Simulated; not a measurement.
# The (110) face of MoSi2 (12-atom slab): surface electronic structure, part 2 of 2

Aim: the bands that angle-resolved photoemission would see on the (110) face of MoSi2 (12-atom slab), and the vacuum level.

DFT, PBE, plane-wave PAW, default files, scalar-relativistic.

So far: The structure; Layer-resolved bands, DOS and potential.

## Step 2: Layer-resolved bands, DOS and potential (continued)

Sums over each group's atoms; left-over states aren't shared out by site. Site centres, by row:

```tsv
group	element	shell	occupied states	centre of occupied part (eV)	centre up to the window's top (eV)
layer 1	Mo	5s	0.4505	-6.969	-4.947
layer 1	Mo	4d	5.64	-2.462	-1.469
layer 1	Si	3s	2.45	-7.555	-5.974
layer 1	Si	3p	5.188	-3.809	-2.717
layer 2	Mo	5s	0.4638	-7.968	-7.262
layer 2	Mo	4d	5.673	-3.072	-1.927
layer 2	Si	3s	2.317	-7.783	-6.446
layer 2	Si	3p	5.163	-4.537	-3.768
layer 3	Mo	5s	0.4638	-7.968	-7.262
layer 3	Mo	4d	5.673	-3.072	-1.927
layer 3	Si	3s	2.317	-7.783	-6.446
layer 3	Si	3p	5.163	-4.537	-3.768
other layers	Mo	5s	0.4505	-6.969	-4.947
other layers	Mo	4d	5.64	-2.462	-1.469
other layers	Si	3s	2.45	-7.555	-5.974
other layers	Si	3p	5.188	-3.809	-2.717
```

The broadened DOS, unweighted empty DOS by E, zero at the Fermi level; read off at these points:

```tsv
E (eV)	broadened DOS, unweighted empty DOS (states/eV/cell)
-0.93	6.4e-5
-0.82	4.4e-4
-0.72	0.00243
-0.62	0.0112
-0.53	0.0425
-0.42	0.134
-0.33	0.355
-0.23	0.788
-0.12	1.49
-0.03	2.42
0.07	3.46
0.17	4.42
0.28	5.17
0.38	5.65
0.47	5.85
0.57	5.82
0.68	5.56
0.78	5.13
0.88	4.60
0.97	4.10
1.07	3.77
1.18	3.68
1.27	3.79
1.38	4.02
1.48	4.29
1.57	4.51
1.68	4.66
1.77	4.78
1.88	4.97
1.98	5.33
```

The spectra weight each projected shell by its atomic cross section (Dirac–Hartree–Slater) and angular factor, for unpolarised light with the analyser at 54.7° from the beam. Broadening, on top of any smearing of the DOS itself: a Gaussian of 0.15 eV and a Lorentzian of 0.2 eV plus 0.03 times the binding energy (full widths), Fermi edge at 300 K. Each atom is damped by exp[−depth/(λ cos θ)], θ = 30° from the normal, λ from the universal curve. Curves are cut 10 eV under the photon energy, above any shell that the free atom's threshold puts out of reach, or at the lower edge of the window: 11.2 eV at 21.2 eV, 14.7 eV at 40.8 eV, 14.7 eV at 60 eV, 14.7 eV at 1486.7 eV and 14.7 eV at 5950 eV. A star in tables and legends marks shells that hold the states left over by the projection (1.6 % of the filled ones), a stand-in for orbitals that the files don't project on. Dipole terms alone, which is rough above 3 keV; no background, satellites or final-state effects.

Share of each shell in the spectrum's area (%), by photon energy:

```tsv
shell	21.2 eV	40.8 eV	60 eV	1486.7 eV	5950 eV
Mo 5s	0.0	0.1	0.4	1.5	7.0
Mo 4d	96.4	87.8	55.5	72.0	47.2
Si 3s	1.0	4.7	14.8	19.3	40.8
Si 3p	2.6	7.4	29.3	6.9	4.1
```

Regions along c: top from 13.1 to 18.8 Å, middle from 9.7 to 13.1 Å.

States with weight above 0.08 nearest the zero at (½,0) of the zone, within the window kept, -8.0 to 2.9 eV (levels that the program groups as degenerate share a row):

```tsv
E (eV)	weight, total	weight, top	weight, middle
-1.26	1.00	0.34	0.33
-1.09	1.00	0.39	0.23
-0.56	1.00	0.38	0.24
-0.54	1.00	0.43	0.13
-0.49	1.00	0.22	0.57
-0.24	1.00	0.21	0.59
-0.18	1.00	0.31	0.39
0.26	1.00	0.20	0.61
0.80	1.00	0.32	0.37
1.22	1.00	0.28	0.44
```

States with weight above 0.08 nearest the zero at Γ of the zone, within the window kept, -8.0 to 2.9 eV (levels that the program groups as degenerate share a row):

```tsv
E (eV)	weight, total	weight, top	weight, middle
-1.78	1.00	0.30	0.40
-1.44	1.00	0.23	0.54
-0.85	1.00	0.40	0.20
0.23	1.00	0.36	0.28
0.38	1.00	0.47	0.06
0.42	1.00	0.30	0.40
0.49	1.00	0.46	0.09
0.52	1.00	0.47	0.07
0.70	1.00	0.37	0.26
0.75	1.00	0.48	0.05
```

States with weight above 0.08 nearest the zero at (0,½) of the zone, within the window kept, -8.0 to 2.9 eV (levels that the program groups as degenerate share a row):

```tsv
E (eV)	weight, total	weight, top	weight, middle
-2.89	2.00	0.59	0.84
-2.23	2.00	0.22	1.56
-1.89	2.00	0.61	0.79
-1.69	2.00	0.91	0.17
-1.44	2.00	0.74	0.53
-0.47	2.00	0.54	0.92
0.84	2.00	0.84	0.32
1.92	2.00	0.56	0.89
2.42	2.00	0.58	0.84
2.55	2.00	0.56	0.89
```

States with weight above 0.08 nearest the zero at (½,½) of the zone, within the window kept, -8.0 to 2.9 eV (levels that the program groups as degenerate share a row):

```tsv
E (eV)	weight, total	weight, top	weight, middle
-2.89	2.00	0.59	0.84
-2.23	2.00	0.22	1.56
-1.89	2.00	0.61	0.79
-1.69	2.00	0.91	0.17
-1.44	2.00	0.74	0.53
-0.47	2.00	0.54	0.92
0.84	2.00	0.84	0.32
1.92	2.00	0.56	0.89
2.42	2.00	0.58	0.84
2.55	2.00	0.56	0.89
```

The largest force component on a free atom is 0.031 eV/Å, a little over the usual target of 0.03 eV/Å. At the Fermi level the DOS is 5.22 states/eV a cell, and on the broadened curves Mo 4d holds 60 % of the total there.

## Step 3: Core levels by total-energy differences

XPS shifts tell sites apart. Each chosen atom gets a core hole in a self-consistent pass of its own.

input.yaml reads:

```yaml
crystal:
  lattice:
    - [4.5352872291, 0.0, 0.0]
    - [-2.2578503814, 3.9220035256, 0.0]
    - [0.0, 0.0, 22.7882250994]
  atoms:
    - { symbol: Mo_h, position: [1.0, 1.0, 0.6450099879] }
    - { symbol: Si_h, position: [0.3255074365, 0.6627537183, 0.6495640494] }
    - { symbol: Si, position: [0.6744925635, 0.3372462817, 0.6495640494] }
    - { symbol: Mo_h, position: [1.0, 0.5, 0.549647168] }
    - { symbol: Si, position: [0.334, 0.167, 0.549647168] }
    - { symbol: Si_h, position: [0.666, 0.833, 0.549647168] }
    - { symbol: Mo_h, position: [1.0, 1.0, 0.450352832] }
    - { symbol: Si, position: [0.334, 0.667, 0.450352832] }
    - { symbol: Si_h, position: [0.666, 0.333, 0.450352832] }
    - { symbol: Mo, position: [1.0, 0.5, 0.3549900121] }
    - { symbol: Si, position: [0.3255074365, 0.1627537183, 0.3504359506] }
    - { symbol: Si, position: [0.6744925635, 0.8372462817, 0.3504359506] }
kpoints:
  mp_grid: { grid: [10, 10, 1] }
scf:
  occupations: { method: fermi_dirac, width: 0.05 }
  n_extra_bands: 11
hamiltonian:
  xc: pbe
  pseudopotentials: { kind: paw }
output:
  forces: true
  write_potential: true
  volumetric_format: []
  core_levels:
    shells: { Si_h: "2p", Mo_h: "3d" }
    counted_from: fermi_level
    add_spin: always
```

Command:

```sh
$ dft run input.yaml --threads 8 --pin off --max-ram 23552MiB --backend cpu --events-out ev --progress --plain --runs-dir out
```

Numbers of over 12 decimals in the logs are rounded to 6 here.

The program printed:

```text
[...]
Crystal: 12 atoms, lattice volume = 405.344 Å³
Basis set: ecut = 420 eV, 7927 PW (Γ), exchange–correlation on 64×64×320 points (8 copies of the dense FFT grid, shifted against one another)
Bands: 55, of which v1, the nominal top of the filled ones, is band 44 counted from 1 (43 counted from 0)
Symmetry: 2 space group operations
[...]
k-points: 31 of 100 (time reversal used)
[...]
SCF iter   1: F=—  HF=-24911.835818 eV  |F-HF|=—  |Δ(HF+E_count)|=         —  Δρ=6.38e-3  dr2=1.40e0  ethr=1.77e-3  ⟨swp⟩=11.0  Hψ=9933  notcnv=0  defer=17
[...]
SCF iter  10: F=-24911.706059 eV  HF=-24911.706059 eV  |F-HF|=3.83e-9  |Δ(HF+E_count)|=   3.28e-8  Δρ=1.16e-6  dr2=9.28e-9  ethr=1.14e-10  ⟨swp⟩=26.0  Hψ=15853  notcnv=0
SCF 1 converged in 10 iterations: F = -24911.706059 eV  dr2 = 9.28e-9
[...]
── core hole 1/6: 3d of Mo_h 0 ──
── 3d of Mo_h 0: 226.348 eV over the cell without the hole, in 18 iterations ──
── core hole 2/6: 2p of Si_h 1 ──
── 2p of Si_h 1: 99.170 eV over the cell without the hole, in 15 iterations ──
── core hole 3/6: 3d of Mo_h 3 ──
── 3d of Mo_h 3: 226.783 eV over the cell without the hole, in 15 iterations ──
── core hole 4/6: 2p of Si_h 5 ──
── 2p of Si_h 5: 99.450 eV over the cell without the hole, in 15 iterations ──
── core hole 5/6: 3d of Mo_h 6 ──
── 3d of Mo_h 6: 226.783 eV over the cell without the hole, in 15 iterations ──
── core hole 6/6: 2p of Si_h 8 ──
── 2p of Si_h 8: 99.450 eV over the cell without the hole, in 15 iterations ──
SCF converged after 10 iterations
Free energy (F): -24911.706059 eV
[...]
Internal energy: -24911.663186 eV  (E = F + TS)
E sigma→0 (E₀):  -24911.684623 eV
Entropy (-TS):   -0.042873 eV (-3.573 meV/atom)
Fermi energy:    3.779421 eV
[...]
--- Forces (eV/Å), atoms counted from 1 ---
  atom   1  Mo_h    -0.00000015    -0.00000009     0.01228316
  atom   2  Si_h     0.03126780     0.01800050    -0.00274849
  atom   3  Si      -0.03126780    -0.01800050    -0.00274841
  atom   4  Mo_h     0.00000006     0.00000004    -0.36335654
  atom   5  Si      -0.24244182    -0.13957085     0.32914857
  atom   6  Si_h     0.24244169     0.13957077     0.32914842
  atom   7  Mo_h    -0.00000031    -0.00000018     0.36335621
  atom   8  Si      -0.24244159    -0.13957071    -0.32914851
  atom   9  Si_h     0.24244182     0.13957084    -0.32914866
  atom  10  Mo       0.00000004     0.00000003    -0.01228288
  atom  11  Si       0.03126785     0.01800053     0.00274866
  atom  12  Si      -0.03126776    -0.01800047     0.00274871
  max |Σ_I F_I| component: 2.46e-7 eV/Å
--- Band table (eV; the first three rows and the last of 31) ---
  k-point 0: bands = [... 40 lower, 2.9285, 4.0144, 4.1598, 4.2044, 4.2672, 4.3016, 4.4846, 4.5300, ... 7 higher]
  k-point 1: bands = [... 40 lower, 2.9762, 3.7881, 3.9430, 4.0502, 4.1123, 4.1658, 4.3115, 4.3783, ... 7 higher]
  k-point 2: bands = [... 40 lower, 2.8831, 3.1477, 3.6307, 3.7483, 3.8451, 3.9407, 4.1580, 4.4508, ... 7 higher]
  k-point 30: bands = [... 40 lower, 3.2158, 3.2404, 3.2919, 3.5420, 3.6031, 4.0369, 4.5828, 4.9959, ... 7 higher]
--- Core levels from the Fermi level (as output.core_levels.counted_from types it; a hole's nearest image at 4.5 Å) ---
  the holes have spin, as output.core_levels.add_spin types it
  atom         alike  shell      binding/eV   shift/eV difference/eV images/eV   SCF
  Mo_h 0           1     3d         226.348     +0.000       226.348         –    18
  Si_h 1           1     2p          99.170     +0.000        99.170         –    15
  Mo_h 3           1     3d         226.783     +0.435       226.783         –    15
  Si_h 5           1     2p          99.450     +0.280        99.450         –    15
  Mo_h 6           1     3d         226.783     +0.435       226.783         –    15
  Si_h 8           1     2p          99.450     +0.280        99.450         –    15
  the dataset of Mo_h with a 3d hole: scattering error 0.005 eV; free atom: scalar-relativistic, large and small components
  the two lines of Mo_h's 3d: 3d3/2 +1.908 eV and 3d5/2 -1.272 eV off its levels, 2 : 3 in strength
  the dataset of Si_h with a 2p hole: scattering error 0.000 eV (0.000 eV in the local channel); free atom: scalar-relativistic, large and small components
  the two lines of Si_h's 2p: 2p1/2 +0.408 eV and 2p3/2 -0.204 eV off its levels, 1 : 2 in strength
```

The job ended after 4.6 min (8 threads of Arm Neoverse V1, shared host; peak memory 2 GiB).

This step gave:

* symmetry operations: 2

Levels are total-energy differences with one electron taken from the core. The electron goes to the Fermi level, so the difference is a binding energy from E_F. The hole's nearest image is 4.5 Å away.

```tsv
atom	region	shell	level (eV)	shift (eV)	j lines (eV)	doubts
Mo1	layer 1	3d	226.35	-0.44	228.26 / 225.08	-
Si2	layer 1	2p	99.17	-0.28	99.58 / 98.97	-
Mo4	layer 2	3d	226.78	-0.00	228.69 / 225.51	-
Si6	layer 2	2p	99.45	+0.00	99.86 / 99.25	-
Mo7	layer 3	3d	226.78	+0.00	228.69 / 225.51	-
Si9	layer 3	2p	99.45	+0.00	99.86 / 99.25	-
```

Levels of p, d and f shells are means over their two j lines, weighted by degeneracy; the splitting comes from the atom's own solve. Shifts count from the last listed atom of each element.

The Mo 3d lines of the listed atoms alone (other atoms of the cell aren't counted), as Gaussians 0.5 eV wide, no depth weighting. Table of intensity by Mo 3d level; read off at these points:

```tsv
Mo 3d level (eV)	intensity (%)
224.20	0.00968
224.40	0.297
224.60	3.79
224.80	20.4
225.00	48.9
225.20	71.3
225.40	96.0
225.49	99.9
225.60	87.8
225.80	37.3
226.00	6.67
226.20	0.492
226.40	0.0147
226.60	1.9e-4
226.80	0
227.00	0
227.20	1.3e-4
227.40	0.00922
227.60	0.265
227.80	3.11
228.00	15.3
228.20	34.3
228.40	49.0
228.60	65.1
228.67	66.6
228.80	55.8
229.00	21.8
229.20	3.57
229.40	0.244
229.60	0.00688
```

The Si 2p lines of the listed atoms alone (other atoms of the cell aren't counted), as Gaussians 0.8 eV wide, no depth weighting. The intensity by Si 2p level; read off at these points:

Si 2p level (eV), intensity (%) and a bar:
```
    97.60          0 
    97.80          0 
    98.00          1 
    98.20          3 #
    98.40         11 ###
    98.60         28 ########
    98.80         55 #################
    99.00         84 #########################
    99.20         99 ##############################
    99.26        100 ##############################
    99.40         96 #############################
    99.60         80 ########################
    99.80         61 ##################
   100.00         41 ############
   100.20         23 #######
   100.40         10 ###
   100.60          3 #
   100.80          1 
   101.00          0 
   101.20          0
```

## Step 4: Outcome

| Quantity | Value |
| --- | --- |
| work function | 4.19 eV |
| states held at the top | 0.38 eV at Γ (47 % on each face); 0.75 eV at Γ (48 % on each face) |
| Mo 4d centre of the filled part above −10 eV, from the plotted curve, layer 1 | -2.46 eV |
| Mo 4d centre of the filled part above −10 eV, from the plotted curve, layer 3 | -3.03 eV |
| Mo core shifts among the listed atoms, from the last listed one | -0.44 to +0.00 eV |
| Si core shifts among the listed atoms, from the last listed one | -0.28 to +0.00 eV |

**Reading.** The Fermi level of the (110) face of MoSi2 (12-atom slab) lies 4.19 eV below the vacuum. 2 levels of weight over 0.3 between −3.0 and 2.9 eV at the labelled points keep to the outer layers (over 36 % in the top region, under 6 % in the middle), as surface states do (in so thin a slab a quantum-well level with a node in the middle can look the same); of these the nearest to the zero is at 0.38 eV (Γ), an empty state that only inverse or two-photon photoemission would see. Core shifts: Mo -0.44 to +0.00 eV; Si -0.28 to +0.00 eV. Among the sites run, the most bound Mo 3d level is that of Mo7 (layer 3), tied with Mo4, bonded to 10 Si; the least bound, 0.44 eV shallower, that of Mo1 (layer 1), bonded to 8 Si. Among the sites run, the most bound Si 2p level is that of Si6 (layer 2), tied with Si9, bonded to 5 Mo and 5 Si; the least bound, 0.28 eV shallower, that of Si2 (layer 1), bonded to 4 Mo and 4 Si. At 21.2 eV the valence spectrum has its highest listed peaks within 10.8 eV at 0.5 eV (Mo 4d) and 1.8 eV (Mo 4d). At 1486.7 eV the valence spectrum has its highest listed peaks within 13 eV at 0.5 eV (Mo 4d) and 1.8 eV (Mo 4d). The shell named is the one with most of the intensity, cross sections included, not always the one with most states there. In the main run, from 1486.7 eV towards hard X-rays the Si 3s share grows by 22 points, as its cross section falls more slowly with photon energy than those of the shells it gains on. The slab's own atoms span 6.8 Å, so bulk bands appear as a few quantum-well levels, and states of the two faces can mix.

[Logs are printed without paths, hosts, clocks, repeated set-up lines and the standing remarks that a program may print on its own settings, such as how far it seeks lower states.]

[Hosts, paths, dates, database ids (printed as entryN), source tags and the programs' standing remarks are cut or masked in the printed files.]

[Maps of the electrostatic potential energy from the program leave out the sawtooth potential of an applied field or a dipole correction, so their vacuum need not be flat; work functions include it.]
